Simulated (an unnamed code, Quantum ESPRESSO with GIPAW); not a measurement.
# KRb2InF6: which site gives which 19F line?

The values are calculated: DFT, PBEsol, plane-wave PAW (pslibrary 1.0.0 recipes), scalar-relativistic, GIPAW shieldings (Quantum ESPRESSO with GIPAW, a patched development version). Reference lines, from the same functional and files: 19F: δ = (90.6 − σ) / 1.258, zero at CFCl3, fitted to 14 measured values, from BaF2, BaLiF3, CdF2, InF3, K3YF6, KF, LiF, MgF2 and NaF and others, with a scatter of 7.1 ppm r.m.s. (CaF2, LaF3 and ScF3 fall off this line, as semilocal functionals put their cations' empty d or f shells too low, and are left out), on σ without the shape term. Kinds of site that fitted badly were split off after the misses were seen, so the scatter is that of the points kept. Spans are on the shift scale.

```
CELL_PARAMETERS angstrom
-3.21049 3.21049 4.55030
3.21049 -3.21049 4.55030
3.21049 3.21049 -4.55030
ATOMIC_POSITIONS crystal
In 0.00000 0.00000 0.00000
Rb 0.25000 0.75000 0.50000
Rb 0.75000 0.25000 0.50000
K 0.50000 0.50000 0.00000
F 0.77167 0.77167 0.00000
F 0.22833 0.22833 0.00000
F 0.16067 0.28427 0.44493
F 0.71573 0.16067 0.87640
F 0.83933 0.71573 0.55507
F 0.28427 0.83933 0.12360
```

The cell is an entry of the Crystallography Open Database; it need not be the form that is stable at ambient conditions. The coordinates shown are those after relaxation (atoms relaxed).

The F sites:

| site | atom no. | atoms in cell | site symmetry | surroundings | bonds (Å) |
| --- | --- | --- | --- | --- | --- |
| F(1) | 5 | 2 | 4 | bound to InKRb4 | 2.08 to 3.22 |
| F(2) | 7 | 4 | m | bound to InKRb4 | 2.10 to 3.64 |

The lines, in order of position:

| line | δ_iso (ppm) | relative area | span (ppm) | skew |
| --- | --- | --- | --- | --- |
| A | -157.6 | 2 | 61.8 | 0.71 |
| B | -166.6 | 1 | 80.9 | 1.00 |

Simulated spectrum: 19F MAS at 100 kHz, 18.8 T (753.5 MHz), lines broadened by 2 ppm; rigid lattice, with dipolar and J couplings left out. Its lines over 1.5 % of the strongest:

| δ (ppm) | area |
| --- | --- |
| -157.6 | 1.00 |
| -166.6 | 0.49 |

**Question.** Which site gives which line?

The calculated assignment is A is F(2) (bound to InKRb4); B is F(1) (bound to InKRb4). The areas settle A and B, whose multiplicities are unique. F(1) lies on an axis of order three or more, which demands an axial or isotropic tensor.

Measured cost of this study's runs, whether or not they are used above (KRb2InF6, 10 atoms), on shared hosts:

| program | run | level | k-mesh | cutoff | hardware | wall time |
| --- | --- | --- | --- | --- | --- | --- |
| unnamed code | SCF and fields at the nuclei | PBEsol | 4×4×4 | 420 eV | 4 threads of Arm Neoverse V2 | 1.4 s |

Each time is that of one step. Some steps read the files of earlier runs, which need not all be listed here.

[Banner, clock, file and message-heading lines were taken out of the pw.x and gipaw.x logs.]

[Logs are printed without paths, hosts, clocks, repeated set-up lines and the standing remarks that a program may print on its own settings, such as how far it seeks lower states.]

[Hosts, paths, dates, database ids (printed as entryN), source tags and the programs' standing remarks are cut or masked in the printed files.]

[This study's Quantum ESPRESSO runs used a patched development version (8.0dev).]
